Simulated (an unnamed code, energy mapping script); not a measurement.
# EuGe3Ir: energy mapping under PBE+U (6 eV)

Aim: the exchange couplings of EuGe3Ir from the energies of a few collinear orders, and the ordering temperature that they give.

Method: PBE with U = 6 eV on Eu f, ortho-atomic projectors; plane waves, U on orthogonalised atomic orbitals unless named otherwise, collinear spin, no spin–orbit coupling, in the unnamed code.

The experiments to compare with:

For EuIrGe3, tetragonal BaNiSn3-type (In-flux-grown single crystal), “Magnetic properties and complex magnetic phase diagram in non centrosymmetric EuRhGe3 and EuIrGe3 single crystals” (2015, arxiv:1503.00936) gives, by magnetic susceptibility at 0.1 T: ordering temperature (TN1, paramagnetic to amplitude-modulated AFM) 12.4 K [measured in 0.1 T; upper transition, into the incommensurate amplitude-modulated phase …].

## 1. Starting point

The structure is tetragonal, space group I4mm (No. 107). Conventional cell: a = 4.472 Å, b = 4.472 Å, c = 10.135 Å, α = 90.00°, β = 90.00°, γ = 90.00°. Eu has 12 Ge at 3.28 to 3.42 Å and 5 Ir at 3.52 Å nearest. Nearest to Ge lie 2 Ir at 2.47 Å and 6 Ge at 2.77 to 3.16 Å and 4 Eu at 3.34 to 3.42 Å. Ge has 1 Ir at 2.40 Å and 4 Ge at 2.77 Å and 4 Eu at 3.28 Å nearest. Nearest to Ir lie 5 Ge at 2.40 to 2.47 Å and 5 Eu at 3.52 Å. Farther neighbours are not listed.

As a file:

```cif
data_structure
_symmetry_space_group_name_H-M 'P 1'
_symmetry_Int_Tables_number 1
_cell_length_a 5.9732
_cell_length_b 5.9732
_cell_length_c 5.9732
_cell_angle_alpha 136.030
_cell_angle_beta 136.030
_cell_angle_gamma 63.934
_cell_volume 101.36
loop_
_atom_site_label
_atom_site_type_symbol
_atom_site_fract_x
_atom_site_fract_y
_atom_site_fract_z
_atom_site_occupancy
Eu1 Eu 0.00035 0.00035 0.00000 1
Ge2 Ge 0.24508 0.74508 0.50000 1
Ge3 Ge 0.74508 0.24508 0.50000 1
Ge4 Ge 0.58438 0.58438 0.00000 1
Ir5 Ir 0.34772 0.34772 0.00000 1
```

The cell comes from a database of computed structures, and need not be the one that the compound takes in experiment.

A Hubbard U penalises fractional filling of the shell. It raises the cost of virtual hops to the neighbours, so couplings that rest on such hops usually weaken.

## 2. Order 1: parallel, cell A of 10 atoms

Each cell gets its own parallel run on the same mesh, so that most of the mesh error cancels in the differences.

File input.yaml:

```yaml
crystal:
  lattice:
    - [2.236154, -2.236154, -5.067373]
    - [2.236154, -2.236154, 5.067373]
    - [-4.472308, -4.472308, 0.0]
  atoms:
    - { symbol: Eu, position: [0.499649, 0.500351, 0.5], spin: 7.0 }
    - { symbol: Eu, position: [0.999649, 0.000351, 0.0], spin: 7.0 }
    - { symbol: Ge, position: [0.504924, 0.995076, 0.25] }
    - { symbol: Ge, position: [0.004924, 0.495076, 0.75] }
    - { symbol: Ge, position: [0.004924, 0.495076, 0.25] }
    - { symbol: Ge, position: [0.504924, 0.995076, 0.75] }
    - { symbol: Ge, position: [0.915619, 0.084381, 0.5] }
    - { symbol: Ge, position: [0.415619, 0.584381, 0.0] }
    - { symbol: Ir, position: [0.152284, 0.847716, 0.5] }
    - { symbol: Ir, position: [0.652284, 0.347716, 0.0] }
magnetization:
  spin_polarized: true
kpoints:
  mp_grid: { grid: [8, 8, 7] }
hamiltonian:
  xc: pbe
  hubbard:
    sites:
      - { species: Eu, l: f, u_eff: 6.0 }
      - { site: 0, l: f, u_eff: 6.0, starting_ns: [{ spin: up, occupation_matrix: eu1_major }, { spin: down, occupation_matrix: eu1_minor }] }
      - { site: 1, l: f, u_eff: 6.0, starting_ns: [{ spin: up, occupation_matrix: eu1_major }, { spin: down, occupation_matrix: eu1_minor }] }
    projectors: ortho-atomic
    occupation_matrices:
      eu1_major:
        matrix:
          - [0.987, 0.0, 0.0, 0.0, 0.0, 0.0, 0.0]
          - [0.0, 0.992, 0.0, 0.0, 0.0, -0.003, 0.0]
          - [0.0, 0.0, 0.992, 0.0, 0.0, 0.0, 0.003]
          - [0.0, 0.0, 0.0, 0.992, 0.0, 0.0, 0.0]
          - [0.0, 0.0, 0.0, 0.0, 0.986, 0.0, 0.0]
          - [0.0, -0.003, 0.0, 0.0, 0.0, 0.991, 0.0]
          - [0.0, 0.0, 0.003, 0.0, 0.0, 0.0, 0.991]
      eu1_minor:
        matrix:
          - [0.002, 0.0, 0.0, 0.0, 0.0, 0.0, 0.0]
          - [0.0, 0.001, 0.0, 0.0, 0.0, 0.0, 0.0]
          - [0.0, 0.0, 0.001, 0.0, 0.0, 0.0, 0.0]
          - [0.0, 0.0, 0.0, 0.002, 0.0, 0.0, 0.0]
          - [0.0, 0.0, 0.0, 0.0, 0.002, 0.0, 0.0]
          - [0.0, 0.0, 0.0, 0.0, 0.0, 0.001, 0.0]
          - [0.0, 0.0, 0.0, 0.0, 0.0, 0.0, 0.001]
scf:
  occupations: { method: fermi_dirac, width: 0.1 }
output:
  eigenvalues: true
```

Started as:

```bash
> dft run input.yaml --threads 8 --pin off --max-ram 61440MiB --backend cuda --events-out ev --progress --plain --runs-dir out --max-vram 78GiB
```

Numbers of over 12 decimals in the logs are rounded to 6 here.

Output:

```text
Engine: dft, aarch64-unknown-linux-gnu
Pseudopotentials: kind: paw
Pseudopotential: Eu, paw, valence charge 17, recommended cutoff 420 eV (normal), Eu.paw
Pseudopotential: Ge, paw, valence charge 14, recommended cutoff 420 eV (normal), Ge.paw
Pseudopotential: Ir, paw, valence charge 17, recommended cutoff 420 eV (normal), Ir.paw
Functional definition: PBE
  parameter kappa = 0.804
  parameter beta = 0.066725
  exchange = pbe_x(kappa = kappa, mu = beta*pi^2/3)
  correlation = pbe_c(beta = beta)
[...]
Crystal: 10 atoms, lattice volume = 202.711 Å³
Basis set: ecut = 420 eV, 3943 PW (Γ)
Bands: 100, of which v1, the nominal top of the filled ones, is band 76 counted from 1 (75 counted from 0)
Symmetry: 8 space group operations
Space group: I4mm (ITA 107), of the structure as read, at distance tolerance 5.9e-5 Å
Magnetic group: BNS 107.227 (UNI 887), of the structure as read, at distance tolerance 5.9e-5 Å
k-points: 84 of 448 (time reversal used)
Non-local potential: Eu, projectors of the file, l = 0: 3, l = 1: 2, l = 2: 2, l = 3: 3
Non-local potential: Ge, projectors of the file, l = 0: 2, l = 1: 2, l = 2: 3, l = 3: 1
Non-local potential: Ir, projectors of the file, l = 0: 3, l = 1: 2, l = 2: 2, l = 3: 1
PAW form: soft (Blöchl's): semilocal exchange-correlation on the pseudo side does not see the compensation charge
PAW one-centre angular grid: Eu, 590 points (default); XC on 64 Gauss nodes
PAW one-centre angular grid: Ge, 590 points (default); XC on 64 Gauss nodes
PAW one-centre angular grid: Ir, 590 points (default); XC on 64 Gauss nodes
Initial density: superposition of atomic densities (chi_scale 0.1, normalization cell)
Starting moments: Σ|m| = 14 μB on 2 of 10 sites
Initial wavefunctions: pseudopotential atomic-orbital guess
[...]
Functional: x = pbe(κ = 0.804, μ = 0.219515), c = pbe(β = 0.066725)
SCF iter   1: F=—  HF=-67175.847245 eV  |F-HF|=—  |Δ(HF+E_count)|=         —  Δρ=2.05e-1 (↑2.05e-1 ↓1.55e-1)  dr2=9.63e0  dr2_m=5.94e1  M=14.501 μB ∫|m|=14.901 μB  β_m=1.00  ethr=3.10e-3  ⟨swp⟩=6.0  Hψ=55517  notcnv=0  defer=25
preconditioner: auto → Kerker (q_TF=auto, 2.600 Å⁻¹)  [metal: Δε(μ)=0.001 eV  Ē_g=18.193 eV  σ=0.100 eV  W_gap=0.00  n_scr=66 (ndim 8)  ℏωp=30.0 eV  f_vac=0.000  D(μ)=3.48/eV (n_scr^D=20)]
spin=Collinear: Kerker preconditioning applied to the charge; magnetization (m = ρ↑ − ρ↓) channel mixes plain (no charge-response kernel on spin).
SCF iter   2: F=—  HF=-67161.132207 eV  |F-HF|=—  |Δ(HF+E_count)|=    1.47e1  Δρ=3.91e-2 (↑3.91e-2 ↓1.92e-2)  dr2=3.11e0  dr2_m=1.20e0  M=14.122 μB ∫|m|=14.552 μB  β_m=1.00  ethr=3.10e-3  ⟨swp⟩=3.0  Hψ=40490  notcnv=0  defer=1588
[...]
SCF iter   5: F=—  HF=-67175.760923 eV  |F-HF|=—  |Δ(HF+E_count)|=    4.13e0  Δρ=4.41e-3 (↑2.64e-3 ↓4.41e-3)  dr2=2.01e-2  dr2_m=1.91e-2  M=13.970 μB ∫|m|=14.327 μB  β_m=0.30  ethr=4.09e-5  ⟨swp⟩=2.5  Hψ=34727  notcnv=0  defer=1586
Mixer restart at iter 5: flushing history
spin-set hold released at iteration 5 (site moments contracting): the magnetisation degrees of freedom join the quasi-Newton model from the next iteration; the mixer history was flushed
SCF iter   6: F=—  HF=-67177.122137 eV  |F-HF|=—  |Δ(HF+E_count)|=    1.36e0  Δρ=4.47e-3 (↑3.17e-3 ↓4.47e-3)  dr2=1.18e-2  dr2_m=2.47e-2  M=13.963 μB ∫|m|=14.312 μB  β_m=0.62  ethr=1.32e-5  ⟨swp⟩=2.3  Hψ=28508  notcnv=0  defer=1586
SCF iter   7: F=—  HF=-67178.642202 eV  |F-HF|=—  |Δ(HF+E_count)|=    1.52e0  Δρ=1.96e-3 (↑1.96e-3 ↓1.46e-3)  dr2=1.85e-3  dr2_m=5.25e-3  M=13.953 μB ∫|m|=14.292 μB  β_m=0.81  ethr=7.75e-6  ⟨swp⟩=3.4  Hψ=39113  notcnv=0  defer=1586
SCF iter   8: F=—  HF=-67178.647073 eV  |F-HF|=—  |Δ(HF+E_count)|=   4.87e-3  Δρ=5.45e-4 (↑5.45e-4 ↓3.11e-4)  dr2=7.05e-4  dr2_m=2.49e-4  M=13.953 μB ∫|m|=14.295 μB  β_m=0.87  ethr=1.22e-6  ⟨swp⟩=2.1  Hψ=28007  notcnv=0  defer=1580
SCF iter   9: F=—  HF=-67178.647115 eV  |F-HF|=—  |Δ(HF+E_count)|=   4.22e-5  Δρ=3.36e-4 (↑3.36e-4 ↓1.36e-4)  dr2=3.76e-4  dr2_m=4.07e-5  M=13.957 μB ∫|m|=14.300 μB  β_m=0.70  ethr=4.64e-7  ⟨swp⟩=2.0  Hψ=26660  notcnv=0  defer=1580
[...]
SCF 1 converged in 15 iterations: F = -67178.646908 eV  dr2 = 8.54e-9
[...]
SCF converged after 15 iterations
[...]
--- Specified on-site occupations, and those of the state reported ---
  electrons in the specified blocks: 13.8820 specified, 13.8849 found
  site 1 (l=f) ↓: largest change of an orbital's occupation 0.0006; electrons 0.0100 specified, 0.0104 found; spectral distance 0.0009
  site 0 (l=f) ↓: largest change of an orbital's occupation 0.0006; electrons 0.0100 specified, 0.0104 found; spectral distance 0.0009
  site 0 (l=f) ↑: largest change of an orbital's occupation 0.0006; electrons 6.9310 specified, 6.9320 found; spectral distance 0.0006
  site 1 (l=f) ↑: largest change of an orbital's occupation 0.0006; electrons 6.9310 specified, 6.9320 found; spectral distance 0.0006
--- Band table (eV; the first three rows and the last of 168) ---
  k-point 0 ↑: bands = ["-78.5445", "-78.5444", "-35.4810", "-35.4805", "-35.4797", "-35.4792", "-35.4755", "-35.4748", "-26.8470", "-26.8432", "-11.2333", "-11.2213", "-11.2205", "-11.2181", "-11.2004", "-11.1978", "-11.1977", "-11.1975", "-11.1878", "-11.1688", "-11.1687", "-11.1330", "-11.1188", "-11.1188", "-11.1102", "-11.0999", "-11.0876", "-11.0874", "-11.0874", "-11.0853", "-11.0829", "-11.0825", "-11.0605",  [...]
  k-point 1 ↑: bands = ["-78.5445", "-78.5444", "-35.4810", "-35.4805", "-35.4798", "-35.4793", "-35.4755", "-35.4749", "-26.8468", "-26.8434", "-11.2328", "-11.2214", "-11.2200", "-11.2158", "-11.2003", "-11.1991", "-11.1974", "-11.1968", "-11.1877", "-11.1714", "-11.1663", "-11.1316", "-11.1212", "-11.1172", "-11.1093", "-11.1024", "-11.0878", "-11.0874", "-11.0870", "-11.0863", "-11.0857", "-11.0818", "-11.0601",  [...]
  k-point 2 ↑: bands = ["-78.5444", "-78.5444", "-35.4808", "-35.4803", "-35.4800", "-35.4795", "-35.4754", "-35.4750", "-26.8463", "-26.8439", "-11.2313", "-11.2237", "-11.2164", "-11.2092", "-11.2022", "-11.2000", "-11.1979", "-11.1945", "-11.1879", "-11.1783", "-11.1595", "-11.1281", "-11.1276", "-11.1127", "-11.1083", "-11.1064", "-11.0920", "-11.0910", "-11.0878", "-11.0876", "-11.0844", "-11.0818", "-11.0588",  [...]
  k-point 83 ↓: bands = ["-78.5611", "-78.5611", "-35.5015", "-35.5012", "-35.5010", "-35.5007", "-35.4962", "-35.4961", "-23.7219", "-23.7207", "-11.2331", "-11.2302", "-11.2138", "-11.2089", "-11.2032", "-11.2023", "-11.2013", "-11.1951", "-11.1928", "-11.1902", "-11.1519", "-11.1406", "-11.1237", "-11.1171", "-11.1100", "-11.1017", "-11.1012", "-11.0976", "-11.0904", "-11.0904", "-11.0855", "-11.0847", "-11.0591", [...]
Occupation matrices written to <dir>
```

Wall time 7.3 s (1 × NVIDIA GB200 with 8 threads of Arm Neoverse V2, shared host); peak memory 1.7 GiB.

Reading the cycles: dr2 is the Hartree energy of the density residual (eV), the measure of convergence; HF is the Harris–Foulkes estimate of the energy, which meets the free energy F at convergence.

Spin moment in the sphere by atom:

```
atom  spin moment in the sphere (μB)
 Eu1                            6.91
 Eu2                            6.91
 Ge3                           -0.01
 Ge4                           -0.01
 Ge5                           -0.01
 Ge6                           -0.01
 Ge7                           -0.01
 Ge8                           -0.01
 Ir9                           -0.03
Ir10                           -0.03
```

The run ends ferromagnetic.

## 3. Run 2 (compensated +−; cell A, 10 atoms)

This order reverses 4 of the 4 neighbours at 4.47 Å, 4 of the 8 neighbours at 5.97 Å and 0 of the 4 neighbours at 6.33 Å, counted for an average magnetic atom.

input.yaml, as its differences from that of step 2:

```diff
@@ -7,3 +7,3 @@
     - { symbol: Eu, position: [0.499649, 0.500351, 0.5], spin: 7.0 }
-    - { symbol: Eu, position: [0.999649, 0.000351, 0.0], spin: 7.0 }
+    - { symbol: Eu, position: [0.999649, 0.000351, 0.0], spin: -7.0 }
     - { symbol: Ge, position: [0.504924, 0.995076, 0.25] }
@@ -26,3 +26,3 @@
       - { site: 0, l: f, u_eff: 6.0, starting_ns: [{ spin: up, occupation_matrix: eu1_major }, { spin: down, occupation_matrix: eu1_minor }] }
-      - { site: 1, l: f, u_eff: 6.0, starting_ns: [{ spin: up, occupation_matrix: eu1_major }, { spin: down, occupation_matrix: eu1_minor }] }
+      - { site: 1, l: f, u_eff: 6.0, starting_ns: [{ spin: up, occupation_matrix: eu1_minor }, { spin: down, occupation_matrix: eu1_major }] }
     projectors: ortho-atomic
```

Output:

```text
[...]
Crystal: 10 atoms, lattice volume = 202.711 Å³
Basis set: ecut = 420 eV, 3943 PW (Γ)
Bands: 100, of which v1, the nominal top of the filled ones, is band 76 counted from 1 (75 counted from 0)
Symmetry: 4 space group operations
[...]
k-points: 84 of 448 (time reversal used)
[...]
Starting moments: Σ|m| = 14 μB on 2 of 10 sites
Starting magnetic order: antiferromagnet; a translation exchanges its spin sublattices: spin-degenerate at every k-point
[...]
the translation (0.5, 0.5, 0.5) carries every atom to within crystal.symmetry.tolerance of an atom of its element with the starting moment reversed, but both spin channels are solved: the dense algebra is the device's
SCF iter   1: F=—  HF=-67175.934075 eV  |F-HF|=—  |Δ(HF+E_count)|=         —  Δρ=1.82e-1 (↑1.82e-1 ↓1.82e-1)  dr2=9.63e0  dr2_m=5.94e1  M=0.000 μB ∫|m|=14.867 μB  β_m=1.00  ethr=3.10e-3  ⟨swp⟩=5.4  Hψ=54844  notcnv=0  defer=644
[...]
SCF iter   2: F=—  HF=-67161.139791 eV  |F-HF|=—  |Δ(HF+E_count)|=    1.48e1  Δρ=3.09e-2 (↑3.09e-2 ↓3.05e-2)  dr2=3.13e0  dr2_m=1.19e0  M=-0.002 μB ∫|m|=14.526 μB  β_m=1.00  ethr=3.10e-3  ⟨swp⟩=3.0  Hψ=46012  notcnv=0  defer=2019
[...]
SCF iter   5: F=—  HF=-67175.775753 eV  |F-HF|=—  |Δ(HF+E_count)|=    4.12e0  Δρ=3.72e-3 (↑3.69e-3 ↓3.72e-3)  dr2=1.79e-2  dr2_m=2.05e-2  M=-0.001 μB ∫|m|=14.300 μB  β_m=0.30  ethr=4.68e-5  ⟨swp⟩=2.5  Hψ=32145  notcnv=0  defer=2102
[...]
SCF iter   8: F=—  HF=-67178.651096 eV  |F-HF|=—  |Δ(HF+E_count)|=   3.59e-3  Δρ=7.42e-4 (↑7.42e-4 ↓4.44e-4)  dr2=1.97e-3  dr2_m=1.66e-4  M=0.002 μB ∫|m|=14.279 μB  β_m=0.71  ethr=2.28e-6  ⟨swp⟩=2.0  Hψ=30829  notcnv=0  defer=2088
[...]
SCF 1 converged in 15 iterations: F = -67178.650469 eV  dr2 = 9.52e-9
[...]
SCF converged after 15 iterations
[...]
--- Specified on-site occupations, and those of the state reported ---
  electrons in the specified blocks: 13.8820 specified, 13.8844 found
[...]
--- Band table (eV; the first three rows and the last of 168) ---
[...]
Occupation matrices written to <dir>
```

The job ended after 6.7 s (1 × NVIDIA GB200 with 8 threads; peak memory 1.7 GiB).

Spin moment in the sphere by atom:

```csv
atom,spin moment in the sphere (μB)
Eu1,6.92
Eu2,-6.92
Ge3,0.00
Ge4,0.00
Ge5,0.00
Ge6,0.00
Ge7,0.00
Ge8,0.00
Ir9,-0.01
Ir10,0.01
```

The run ends antiferromagnetic, 1.75 meV a magnetic atom below the parallel order of its cell (energies taken at zero occupation width, not the printed F).

## 4. Run 3 (parallel; cell B, 10 atoms)

The parallel order again, as the reference for this cell.

This run holds the same structure in another cell (a 5.973 → 4.472 Å, b 5.973 → 4.472 Å, c 6.325 → 10.135 Å, γ 116.1 → 90.0°).

File input.yaml:

```yaml
crystal:
  lattice:
    - [0.0, -4.472308, 0.0]
    - [-4.472308, 0.0, 0.0]
    - [0.0, 0.0, -10.134746]
  atoms:
    - { symbol: Eu, position: [0.5, 0.5, 0.499649], spin: 7.0 }
    - { symbol: Eu, position: [0.0, 0.0, 0.999649], spin: 7.0 }
    - { symbol: Ge, position: [0.5, 0.0, 0.254924] }
    - { symbol: Ge, position: [0.0, 0.5, 0.754924] }
    - { symbol: Ge, position: [0.0, 0.5, 0.254924] }
    - { symbol: Ge, position: [0.5, 0.0, 0.754924] }
    - { symbol: Ge, position: [0.5, 0.5, 0.915619] }
    - { symbol: Ge, position: [0.0, 0.0, 0.415619] }
    - { symbol: Ir, position: [0.5, 0.5, 0.152284] }
    - { symbol: Ir, position: [0.0, 0.0, 0.652284] }
magnetization:
  spin_polarized: true
kpoints:
  mp_grid: { grid: [10, 10, 5] }
hamiltonian:
  xc: pbe
  hubbard:
    sites:
      - { species: Eu, l: f, u_eff: 6.0 }
      - { site: 0, l: f, u_eff: 6.0, starting_ns: [{ spin: up, occupation_matrix: eu1_major }, { spin: down, occupation_matrix: eu1_minor }] }
      - { site: 1, l: f, u_eff: 6.0, starting_ns: [{ spin: up, occupation_matrix: eu1_major }, { spin: down, occupation_matrix: eu1_minor }] }
    projectors: ortho-atomic
    occupation_matrices:
      eu1_major:
        matrix:
          - [0.987, 0.0, 0.0, 0.0, 0.0, 0.0, 0.0]
          - [0.0, 0.992, 0.0, 0.0, 0.0, -0.003, 0.0]
          - [0.0, 0.0, 0.992, 0.0, 0.0, 0.0, 0.003]
          - [0.0, 0.0, 0.0, 0.992, 0.0, 0.0, 0.0]
          - [0.0, 0.0, 0.0, 0.0, 0.986, 0.0, 0.0]
          - [0.0, -0.003, 0.0, 0.0, 0.0, 0.991, 0.0]
          - [0.0, 0.0, 0.003, 0.0, 0.0, 0.0, 0.991]
      eu1_minor:
        matrix:
          - [0.002, 0.0, 0.0, 0.0, 0.0, 0.0, 0.0]
          - [0.0, 0.001, 0.0, 0.0, 0.0, 0.0, 0.0]
          - [0.0, 0.0, 0.001, 0.0, 0.0, 0.0, 0.0]
          - [0.0, 0.0, 0.0, 0.002, 0.0, 0.0, 0.0]
          - [0.0, 0.0, 0.0, 0.0, 0.002, 0.0, 0.0]
          - [0.0, 0.0, 0.0, 0.0, 0.0, 0.001, 0.0]
          - [0.0, 0.0, 0.0, 0.0, 0.0, 0.0, 0.001]
scf:
  occupations: { method: fermi_dirac, width: 0.1 }
output:
  eigenvalues: true
```

Output:

```text
[...]
Crystal: 10 atoms, lattice volume = 202.711 Å³
Basis set: ecut = 420 eV, 3985 PW (Γ)
Bands: 100, of which v1, the nominal top of the filled ones, is band 76 counted from 1 (75 counted from 0)
Symmetry: 16 space group operations
[...]
k-points: 63 of 500 (time reversal used)
[...]
Starting moments: Σ|m| = 14 μB on 2 of 10 sites
[...]
SCF 1 converged in 14 iterations: F = -67178.646260 eV  dr2 = 6.90e-8
[...]
SCF converged after 14 iterations
[...]
--- Specified on-site occupations, and those of the state reported ---
  electrons in the specified blocks: 13.8820 specified, 13.8849 found
[...]
--- Band table (eV; the first three rows and the last of 126) ---
[...]
Occupation matrices written to <dir>
```

It took 2.7 s on 1 × NVIDIA GB200 with 8 threads; peak memory 1.6 GiB; 6.8 s of CPU time.

The run ends ferromagnetic. For each magnetic atom its energy differs from the parallel run of the first cell by 0.86 meV, an error that one common reference would have brought in.

## 5. Compensated +− start in cell B (10 atoms)

This order reverses 0 of the 4 neighbours at 4.47 Å, 8 of the 8 neighbours at 5.97 Å and 0 of the 4 neighbours at 6.33 Å, counted for an average magnetic atom.

input.yaml, as its differences from that of step 4:

```diff
@@ -7,3 +7,3 @@
     - { symbol: Eu, position: [0.5, 0.5, 0.499649], spin: 7.0 }
-    - { symbol: Eu, position: [0.0, 0.0, 0.999649], spin: 7.0 }
+    - { symbol: Eu, position: [0.0, 0.0, 0.999649], spin: -7.0 }
     - { symbol: Ge, position: [0.5, 0.0, 0.254924] }
@@ -26,3 +26,3 @@
       - { site: 0, l: f, u_eff: 6.0, starting_ns: [{ spin: up, occupation_matrix: eu1_major }, { spin: down, occupation_matrix: eu1_minor }] }
-      - { site: 1, l: f, u_eff: 6.0, starting_ns: [{ spin: up, occupation_matrix: eu1_major }, { spin: down, occupation_matrix: eu1_minor }] }
+      - { site: 1, l: f, u_eff: 6.0, starting_ns: [{ spin: up, occupation_matrix: eu1_minor }, { spin: down, occupation_matrix: eu1_major }] }
     projectors: ortho-atomic
```

Output:

```text
[...]
Crystal: 10 atoms, lattice volume = 202.711 Å³
Basis set: ecut = 420 eV, 3985 PW (Γ)
Bands: 100, of which v1, the nominal top of the filled ones, is band 76 counted from 1 (75 counted from 0)
Symmetry: 8 space group operations
[...]
k-points: 63 of 500 (time reversal used)
[...]
Starting moments: Σ|m| = 14 μB on 2 of 10 sites
[...]
SCF 1 converged in 14 iterations: F = -67178.651672 eV  dr2 = 7.23e-8
[...]
SCF converged after 14 iterations
[...]
--- Specified on-site occupations, and those of the state reported ---
  electrons in the specified blocks: 13.8820 specified, 13.8841 found
[...]
--- Band table (eV; the first three rows and the last of 126) ---
[...]
Occupation matrices written to <dir>
```

The job ended after 2.5 s (1 × NVIDIA GB200 with 8 threads; peak memory 1.7 GiB; 7.2 s of CPU time).

The run ends antiferromagnetic, 2.79 meV a magnetic atom below the parallel order of its cell (energies taken at zero occupation width, not the printed F).

(Continued in part 2 of 3.)

[Logs and program files are shortened in this print: banners, set-up blocks, solver, clock and traceback lines can be left out without a mark of their own.]

[Logs are printed without paths, hosts, clocks, repeated set-up lines and the standing remarks that a program may print on its own settings, such as how far it seeks lower states.]

[Hosts, paths, dates, database ids (printed as entryN), source tags and the programs' standing remarks are cut or masked in the printed files.]

[Where a cell is said to come from a database of computed structures, the database is the Materials Project.]
